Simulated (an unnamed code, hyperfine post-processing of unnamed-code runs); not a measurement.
**MoSe2: muon and muonium states**

Aim: the sites at which an implanted muon comes to rest in MoSe2, and what a muon-spin experiment would see there. The muon is a hydrogen atom in the runs.

Program: the unnamed code. Level of theory: DFT, PBE, plane-wave PAW, PAW set soft_2, spin-polarised where the cell is neutral, scalar-relativistic. Results are calculated unless marked as measured.

The database entry behind the starting cell has ideal inner coordinates that were not refined, so it need not match the best structure at ambient conditions.

## 1. Set-up

The cell holds 25 atoms: 8 Mo, 16 Se and 1 H. Cell: a = 6.576 Å, b = 6.576 Å, c = 12.900 Å, α = 90.0°, β = 90.0°, γ = 60.0°. It derives from MoSe2. Nearest the centre at fractional (0.005, -0.010, 0.002): H25 at 0.00 Å, Se16 at 2.46 Å, Se15 at 2.46 Å, Se20 at 2.46 Å, Se14 at 2.52 Å, Se17 at 2.53 Å, Se18 at 2.53 Å, Mo4 at 3.70 Å. The cell carries charge +1.

## 2. Start at (0.005, -0.010, 0.002), cell charge +1

The muon is put into a void, 2.46 Å from the nearest atom. The cell has one electron fewer, as for a bare positive muon.

Input file input.yaml:

```yaml
crystal:
  lattice:
    - [3.288, -5.69498306, 0.0]
    - [-3.288, -5.69498306, 0.0]
    - [0.0, 0.0, -12.9]
  atoms:
    - { symbol: Mo, position: [0.666666667, 0.166666667, 0.25] }
    - { symbol: Mo, position: [0.166666667, 0.166666667, 0.25] }
    - { symbol: Mo, position: [0.666666667, 0.666666667, 0.25] }
    - { symbol: Mo, position: [0.166666667, 0.666666667, 0.25] }
    - { symbol: Mo, position: [0.333333333, 0.333333333, 0.75] }
    - { symbol: Mo, position: [0.833333333, 0.333333333, 0.75] }
    - { symbol: Mo, position: [0.333333333, 0.833333333, 0.75] }
    - { symbol: Mo, position: [0.833333333, 0.833333333, 0.75] }
    - { symbol: Se, position: [0.666666667, 0.166666667, 0.625] }
    - { symbol: Se, position: [0.166666667, 0.166666667, 0.625] }
    - { symbol: Se, position: [0.666666667, 0.666666667, 0.625] }
    - { symbol: Se, position: [0.166666667, 0.666666667, 0.625] }
    - { symbol: Se, position: [0.333333333, 0.333333333, 0.125] }
    - { symbol: Se, position: [0.833333333, 0.333333333, 0.125] }
    - { symbol: Se, position: [0.333333333, 0.833333333, 0.125] }
    - { symbol: Se, position: [0.833333333, 0.833333333, 0.125] }
    - { symbol: Se, position: [0.666666667, 0.166666667, 0.875] }
    - { symbol: Se, position: [0.166666667, 0.166666667, 0.875] }
    - { symbol: Se, position: [0.666666667, 0.666666667, 0.875] }
    - { symbol: Se, position: [0.166666667, 0.666666667, 0.875] }
    - { symbol: Se, position: [0.333333333, 0.333333333, 0.375] }
    - { symbol: Se, position: [0.833333333, 0.333333333, 0.375] }
    - { symbol: Se, position: [0.333333333, 0.833333333, 0.375] }
    - { symbol: Se, position: [0.833333333, 0.833333333, 0.375] }
    - { symbol: H, position: [0.00497, -0.01024, 0.00155] }
total_charge: 1
kpoints:
  mp_grid: { grid: [2, 2, 1] }
scf:
  lower_state_search: "off"
  occupations: { method: fermi_dirac, width: 0.02 }
hamiltonian:
  xc: pbe
output:
  efg: { contact_densities: true, quadrupole_moments_barn: { Mo: -0.022 } }
  forces: true
# [... lines on directions and stored grids left out ...]
relax:
  f_tol: 0.03
  max_steps: 35
```

Started as:

```
> dft run input.yaml --threads 2 --pin off --max-ram 5120MiB --backend cpu --events-out ev --progress --plain --runs-dir out
```

Numbers of over 12 decimals in the logs are rounded to 6 here.

The log of the run:

```text
Mo: output.efg is read without spin–orbit coupling, which moves field gradients at and beside such atoms by some per cent and up to a factor of two; PAW files take it under magnetization.noncollinear and magnetization.spin_orbit
Engine: dft, aarch64-unknown-linux-gnu
Pseudopotentials: kind: paw
Pseudopotential: Mo, paw, valence charge 14, recommended cutoff 420 eV (normal), Mo.paw
Pseudopotential: Se, paw, valence charge 16, recommended cutoff 420 eV (normal), Se.paw
Pseudopotential: H, paw, valence charge 1, recommended cutoff 420 eV (normal), H.paw
Functional definition: PBE
  parameter kappa = 0.804
  parameter beta = 0.066725
  exchange = pbe_x(kappa = kappa, mu = beta*pi^2/3)
  correlation = pbe_c(beta = beta)
Crystal: 25 atoms, lattice volume = 483.108 Å³
Basis set: ecut = 420 eV, 9331 PW (Γ), exchange–correlation on 90×90×180 points (8 copies of the dense FFT grid, shifted against one another)
Bands: 221, of which v1, the nominal top of the filled ones, is band 184 counted from 1 (183 counted from 0)
Symmetry: 1 space group operations
Space group: P1 (ITA 1), of the structure as read, at distance tolerance 7.8e-5 Å
k-points: 4
Non-local potential: Mo, projectors of the file, l = 0: 3, l = 1: 2, l = 2: 2, l = 3: 1
Non-local potential: Se, projectors of the file, l = 0: 2, l = 1: 2, l = 2: 3, l = 3: 1
Non-local potential: H, projectors of the file, l = 0: 2, l = 1: 1
PAW form: soft (Blöchl's): semilocal exchange-correlation on the pseudo side does not see the compensation charge
PAW one-centre angular grid: Mo, 590 points (default); XC on 64 Gauss nodes
PAW one-centre angular grid: Se, 590 points (default); XC on 64 Gauss nodes
PAW one-centre angular grid: H, 110 points (default); XC on 64 Gauss nodes
Initial density: superposition of atomic densities (neutral atoms scaled as one to the charged cell's electrons: chi_scale 0, normalization atom), corrected by the library's trained network
Initial wavefunctions: pseudopotential atomic-orbital guess
Functional: x = pbe(κ = 0.804, μ = 0.219515), c = pbe(β = 0.066725)
SCF iter   1: F=—  HF=-127195.704710 eV  |F-HF|=—  |Δ(HF+E_count)|=         —  Δρ=1.16e-2  dr2=1.24e0  ethr=1.77e-3  ⟨swp⟩=6.0  Hψ=2925  notcnv=0  defer=81
preconditioner: auto → LDOS  [insulator: Δε(μ)=0.755 eV  Ē_g=8.377 eV  σ=0.020 eV  W_gap=0.66  n_scr=136 (ndim 8)  ℏωp=20.3 eV  f_vac=0.052  D(μ)=16.82/eV (n_scr^D=136)  ε∞_Penn≈6.9  β→1.0]
SCF iter   2: F=—  HF=-127195.603783 eV  |F-HF|=—  |Δ(HF+E_count)|=   1.01e-1  Δρ=7.58e-3  dr2=6.90e-1  ethr=3.36e-4  ⟨swp⟩=2.2  Hψ=1403  notcnv=0  defer=126
SCF iter   3: F=—  HF=-127195.530836 eV  |F-HF|=—  |Δ(HF+E_count)|=   7.29e-2  Δρ=5.27e-3  dr2=3.23e-1  ethr=1.88e-4  ⟨swp⟩=3.0  Hψ=1009  notcnv=0  defer=126
[...]
Fermi energy:    12.795325 eV
[...]
--- Forces (eV/Å), atoms counted from 1 ---
  atom   1  Mo    -0.00465824    -0.00513654     0.00644287
  atom   2  Mo     0.00026270    -0.00016494    -0.00046597
  atom   3  Mo     0.00205549     0.00670462     0.00620053
  atom   4  Mo     0.00892940    -0.00524900    -0.01636968
  atom   5  Mo     0.00532101     0.00282596    -0.00511327
  atom   6  Mo    -0.00429582     0.00236252    -0.00018895
  atom   7  Mo     0.00036110    -0.00536628    -0.00573188
  atom   8  Mo    -0.00253579     0.00144502     0.01010285
[...]
atom  22  Se     0.00066220    -0.00034267    -0.00098345
  atom  23  Se    -0.00212365     0.00021632    -0.00056279
  atom  24  Se     0.00130203    -0.00073432     0.00619709
  atom  25  H     -0.00342251     0.00211804     0.00356110
  max |Σ_I F_I| component: 1.36e-5 eV/Å
--- PAW observables at the nuclei: V_zz in 10²¹ V/m², potentials from the cell's mean, atoms counted from 1 ---
[...]
atom  24  Se V_zz =    -9.450736   η = 0.0785   by run symmetry: allowed
            electrostatic potential = -4714.298589 V   contact ρ = 262889.100966 e/Å³
  atom  25  H  V_zz =    +0.517417   η = 0.1239   by run symmetry: allowed
            electrostatic potential = -44.004804 V   contact ρ = 2.272029 e/Å³
--- Band table (eV) ---
  k-point 0: bands = [... 180 lower, 11.6401, 11.6696, 11.7269, 12.5054, 13.9426, 14.0438, 14.0575, 14.1191, ... 33 higher]
  k-point 1: bands = [... 180 lower, 11.6261, 11.6388, 11.8052, 11.8186, 13.0992, 13.6313, 13.6598, 13.7042, ... 33 higher]
  k-point 2: bands = [... 180 lower, 11.5920, 11.6643, 11.7761, 11.8469, 13.2936, 13.6290, 13.6805, 13.7014, ... 33 higher]
  k-point 3: bands = [... 180 lower, 11.6261, 11.6388, 11.8053, 11.8186, 13.0992, 13.6313, 13.6598, 13.7042, ... 33 higher]
--- Relaxed structure (16 steps of the walk, 15 accepted, 0 SCFs on fresh bases) ---
  F+E_penalty+E_count = -127196.88311938 eV   max|allowed force component| = 1.637e-2 eV/Å
  atoms:
    - { symbol: Mo, position: [0.684498, 0.170274, 0.247397] }
    - { symbol: Mo, position: [0.184013, 0.167673, 0.248856] }
    - { symbol: Mo, position: [0.684501, 0.664588, 0.247395] }
    - { symbol: Mo, position: [0.188313, 0.665523, 0.248912] }
    - { symbol: Mo, position: [0.315826, 0.348796, 0.752793] }
    - { symbol: Mo, position: [0.816295, 0.351549, 0.751289] }
    - { symbol: Mo, position: [0.315828, 0.854780, 0.752790] }
    - { symbol: Mo, position: [0.811730, 0.853832, 0.751206] }
    - { symbol: Se, position: [0.647635, 0.186021, 0.621870] }
    - { symbol: Se, position: [0.150092, 0.184654, 0.621963] }
    - { symbol: Se, position: [0.647637, 0.685737, 0.621868] }
    - { symbol: Se, position: [0.149774, 0.684811, 0.624038] }
    - { symbol: Se, position: [0.350502, 0.333779, 0.119184] }
    - { symbol: Se, position: [0.852678, 0.333339, 0.118137] }
    - { symbol: Se, position: [0.350503, 0.835075, 0.119183] }
    - { symbol: Se, position: [0.856397, 0.831484, 0.120579] }
[...]
- { symbol: Se, position: [0.352555, 0.333312, 0.378257] }
    - { symbol: Se, position: [0.850179, 0.334592, 0.378177] }
    - { symbol: Se, position: [0.352558, 0.833492, 0.378255] }
    - { symbol: Se, position: [0.850533, 0.834414, 0.376214] }
    - { symbol: H, position: [0.00192115, -0.241258, -0.000233554] }
[key lines of the parts left out:]
SCF converged after 4 iterations
Free energy (F): -127196.883119 eV
```

The job ended after 5.5 min (2 threads of Arm Neoverse V1, shared host; peak memory 1.5 GiB; 11 min of CPU time).

Step by step:

| step | energy less that of the first step (eV) | largest force component (eV/Å) |
| --- | --- | --- |
| 1 | 0.0000 | 1.1000 |
| 2 | 0.0202 | 1.0261 |
| 3 | -0.4888 | 0.1606 |
| 4 | -0.5231 | 0.2663 |
| 5 | -0.5844 | 0.3875 |
| 6 | -0.6983 | 0.5479 |
| 7 | -0.8577 | 0.6737 |
| 8 | -1.0419 | 0.5761 |
| 9 | -1.1882 | 0.8368 |
| 10 | -1.2932 | 0.6553 |
| 11 | -1.3565 | 0.1876 |
| 12 | -1.3933 | 0.0752 |
| 13 | -1.3983 | 0.1352 |
| 14 | -1.4093 | 0.0705 |
| 15 | -1.4104 | 0.0164 |
| 16 | -1.4104 | 0.0164 |

Relaxation step 2 was tried and not accepted.

The atoms that moved most (Å):

| atom | dx | dy | dz | length |
| --- | --- | --- | --- | --- |
| H25 | 0.750 | 1.333 | 0.023 | 1.529 |
| Se16 | 0.082 | -0.121 | 0.057 | 0.157 |
| Se20 | -0.145 | 0.010 | -0.057 | 0.156 |
| Se18 | -0.126 | -0.001 | -0.091 | 0.156 |
| Se14 | 0.064 | -0.110 | 0.089 | 0.155 |
| Se15 | 0.051 | -0.108 | 0.075 | 0.141 |
| Se17 | -0.117 | -0.011 | -0.077 | 0.141 |
| Mo8 | -0.138 | 0.006 | -0.016 | 0.139 |

The relaxed structure:

```xyz
25
Lattice="3.2880 -5.6950 0.0000 -3.2880 -5.6950 0.0000 0.0000 0.0000 -12.9000" Properties=species:S:1:pos:R:3 pbc="T T T"
Mo    1.6908   -4.8679   -3.1914
Mo    0.0537   -2.0028   -3.2102
Mo    0.0655   -7.6830   -3.1914
Mo   -1.5691   -4.8626   -3.2110
Mo   -0.1084   -3.7850   -9.7110
Mo    1.5281   -6.6509   -9.6916
Mo   -1.7721   -6.6666   -9.7110
Mo   -0.1384   -9.4854   -9.6906
Se    1.5178   -4.7477   -8.0221
Se   -0.1136   -1.9064   -8.0233
Se   -0.1253   -7.5935   -8.0221
Se   -1.7592   -4.7530   -8.0501
Se    0.0550   -3.8970   -1.5375
Se    1.7076   -6.7544   -1.5240
Se   -1.5933   -6.7518   -1.5375
Se    0.0819   -9.6125   -1.5555
Se    1.5269   -4.7568  -11.3647
Se   -0.1261   -1.8992  -11.3787
Se   -0.1128   -7.5968  -11.3646
Se   -1.7887   -4.7359  -11.3441
Se    0.0633   -3.9060   -4.8795
Se    1.6953   -6.7473   -4.8785
Se   -1.5813   -6.7545   -4.8795
Se    0.0530   -9.5957   -4.8532
H     0.7996    1.3630    0.0030
```

Nearest to the muon at the end: Se 1.75 Å, Se 1.77 Å, Se 3.01 Å, Se 3.01 Å, Se 3.01 Å, Se 3.01 Å. The second moment of the nuclear dipoles gives a zero-field width Δ of 0.027 μs⁻¹, carried by rare isotopes, so the decay isn't the Gaussian Kubo-Toyabe form.

## 3. Start at (0.677, 0.139, 0.511), cell charge +1

The muon is put 1.48 Å from its nearest atom, a rough guess at a bonding site. The cell has one electron fewer, as for a bare positive muon.

Edit input.yaml of step 2 so:

```diff
@@ -30,3 +30,3 @@
     - { symbol: Se, position: [0.833333333, 0.833333333, 0.375] }
-    - { symbol: H, position: [0.00497, -0.01024, 0.00155] }
+    - { symbol: H, position: [0.67706, 0.13921, 0.51115] }
 total_charge: 1
@@ -42,3 +42,2 @@
   forces: true
-# [... lines on directions and stored grids left out ...]
 relax:
```

The log of the run:

```text
[...]
Crystal: 25 atoms, lattice volume = 483.108 Å³
Basis set: ecut = 420 eV, 9331 PW (Γ), exchange–correlation on 90×90×180 points (8 copies of the dense FFT grid, shifted against one another)
Bands: 221, of which v1, the nominal top of the filled ones, is band 184 counted from 1 (183 counted from 0)
[... 1 set-up line as in the run before ...]
[...]
k-points: 4
[...]
SCF iter   1: F=—  HF=-127196.508887 eV  |F-HF|=—  |Δ(HF+E_count)|=         —  Δρ=1.04e-2  dr2=8.49e-1  ethr=1.77e-3  ⟨swp⟩=6.0  Hψ=2979  notcnv=0  defer=57
[...]
SCF iter   9: F=-127196.318323 eV  HF=-127196.318335 eV  |F-HF|=1.24e-5  |Δ(HF+E_count)|=   3.64e-6  Δρ=3.52e-5  dr2=1.59e-5  ethr=6.11e-9  ⟨swp⟩=3.0  Hψ=2872  notcnv=0
SCF 1 converged in 9 iterations: F = -127196.318323 eV  dr2 = 1.59e-5
[...]
- { symbol: Mo, position: [0.651447, 0.690820, 0.252954] }
    - { symbol: Mo, position: [0.157512, 0.690790, 0.252962] }
    - { symbol: Mo, position: [0.336612, 0.320422, 0.747886] }
    - { symbol: Mo, position: [0.842632, 0.320447, 0.747867] }
    - { symbol: Mo, position: [0.339420, 0.820871, 0.749348] }
    - { symbol: Mo, position: [0.841762, 0.816132, 0.749538] }
    - { symbol: Se, position: [0.675727, 0.148200, 0.621299] }
    - { symbol: Se, position: [0.173732, 0.152263, 0.618612] }
    - { symbol: Se, position: [0.671956, 0.654368, 0.619715] }
    - { symbol: Se, position: [0.173387, 0.654334, 0.619730] }
    - { symbol: Se, position: [0.320426, 0.358757, 0.122089] }
    - { symbol: Se, position: [0.820589, 0.358742, 0.122103] }
    - { symbol: Se, position: [0.321541, 0.856651, 0.122154] }
    - { symbol: Se, position: [0.821384, 0.857026, 0.124289] }
[...]
- { symbol: Se, position: [0.320676, 0.356926, 0.381199] }
    - { symbol: Se, position: [0.822163, 0.356941, 0.381181] }
    - { symbol: Se, position: [0.320458, 0.858861, 0.382267] }
    - { symbol: Se, position: [0.818567, 0.862642, 0.379696] }
    - { symbol: H, position: [0.747293, 0.0053092, 0.500381] }
[key lines of the parts left out:]
SCF converged after 10 iterations
Free energy (F): -127196.883041 eV
Fermi energy:    12.798064 eV
```

Run time: 3 min. Hardware: 2 threads; peak memory 1.4 GiB.

Step by step:

| step | energy less that of the first step (eV) | largest force component (eV/Å) |
| --- | --- | --- |
| 1 | 0.0000 | 1.2052 |
| 2 | 0.0891 | 1.1999 |
| 3 | -0.5168 | 0.3769 |
| 4 | -0.5207 | 0.1000 |
| 5 | -0.5286 | 0.0820 |
| 6 | -0.5336 | 0.1392 |
| 7 | -0.5445 | 0.2050 |
| 8 | -0.5612 | 0.0549 |
| 9 | -0.5645 | 0.0262 |
| 10 | -0.5647 | 0.0174 |

Relaxation step 2 was tried and not accepted.

The atoms that moved most (Å):

| atom | dx | dy | dz | length |
| --- | --- | --- | --- | --- |
| H25 | 0.671 | 0.363 | 0.139 | 0.775 |
| Se24 | -0.145 | -0.083 | -0.061 | 0.178 |
| Se23 | -0.126 | -0.072 | -0.094 | 0.173 |
| Mo1 | -0.140 | -0.080 | -0.019 | 0.162 |
| Se21 | -0.119 | -0.062 | -0.080 | 0.156 |
| Se22 | -0.114 | -0.071 | -0.080 | 0.156 |
| Se13 | -0.126 | -0.071 | 0.038 | 0.150 |
| Se14 | -0.125 | -0.072 | 0.037 | 0.149 |

Final coordinates:

```xyz
25
Lattice="3.2880 -5.6950 0.0000 -3.2880 -5.6950 0.0000 0.0000 0.0000 -12.9000" Properties=species:S:1:pos:R:3 pbc="T T T"
Mo    1.5044   -4.8254   -3.2436
Mo   -0.1169   -1.9650   -3.2449
Mo   -0.1295   -7.6442   -3.2631
Mo   -1.7534   -4.8311   -3.2632
Mo    0.0532   -3.7418   -9.6477
Mo    1.7169   -6.6237   -9.6475
Mo   -1.5830   -6.6078   -9.6666
Mo    0.0843   -9.4417   -9.6690
Se    1.7345   -4.6922   -8.0148
Se    0.0706   -1.8565   -7.9801
Se    0.0578   -7.5534   -7.9943
Se   -1.5814   -4.7139   -7.9945
Se   -0.1260   -3.8679   -1.5749
Se    1.5186   -6.7163   -1.5751
Se   -1.7594   -6.7098   -1.5758
Se   -0.1172   -9.5585   -1.6033
Se    1.7051   -4.7095  -11.3082
Se    0.0587   -1.8630  -11.3347
Se    0.0697   -7.5508  -11.3367
Se   -1.5735   -4.7050  -11.3366
Se   -0.1192   -3.8589   -4.9175
Se    1.5296   -6.7150   -4.9172
Se   -1.7703   -6.7162   -4.9312
Se   -0.1449   -9.5745   -4.8981
H     2.4396   -4.2861   -6.4549
```

Nearest to the muon at the end: Se 1.76 Å, Se 1.76 Å, Se 3.01 Å, Se 3.01 Å, Se 3.02 Å, Se 3.02 Å. The second moment of the nuclear dipoles gives a zero-field width Δ of 0.027 μs⁻¹, carried by rare isotopes, so the decay isn't the Gaussian Kubo-Toyabe form.

## 4. The sites together

| start | cell charge | energy above the lowest of this charge (eV) | nearest atoms (Å) | A_iso (MHz) | Δ (μs⁻¹) |
| --- | --- | --- | --- | --- | --- |
| 1 | +1 | 0.00 | Se 1.75, Se 1.77 | - | 0.027 |
| 2 | +1 | 0.00 | Se 1.76, Se 1.76 | - | 0.027 |

## 5. Results

| Item | Value |
| --- | --- |
| lowest site found, positive muon | Se 1.75, Se 1.77 Å; Δ 0.027 μs⁻¹ |

The positive muon sits between Se and Se, at 1.75 and 1.77 Å. In zero field the polarisation of the positive muon would relax on a scale of 1/Δ = 37 μs. Two starts end with the same nearest neighbours, probably on sites alike in the crystal; the cell's shape and the force tolerance can still part their energies a little. Only a few starting points were tried, so a lower site may exist. The muon is held at rest: its zero-point motion, several tenths of an eV, can reorder sites and changes contact couplings. A charged cell sits in a uniform background, and the muon's images lie only 6.6 Å apart, which can shift site energies by tenths of an eV. Semilocal functionals tend to spread the electron of a neutral centre too far.

[Logs are printed without paths, hosts, clocks, repeated set-up lines and the standing remarks that a program may print on its own settings, such as how far it seeks lower states.]

[Hosts, paths, dates, database ids (printed as entryN), source tags and the programs' standing remarks are cut or masked in the printed files.]
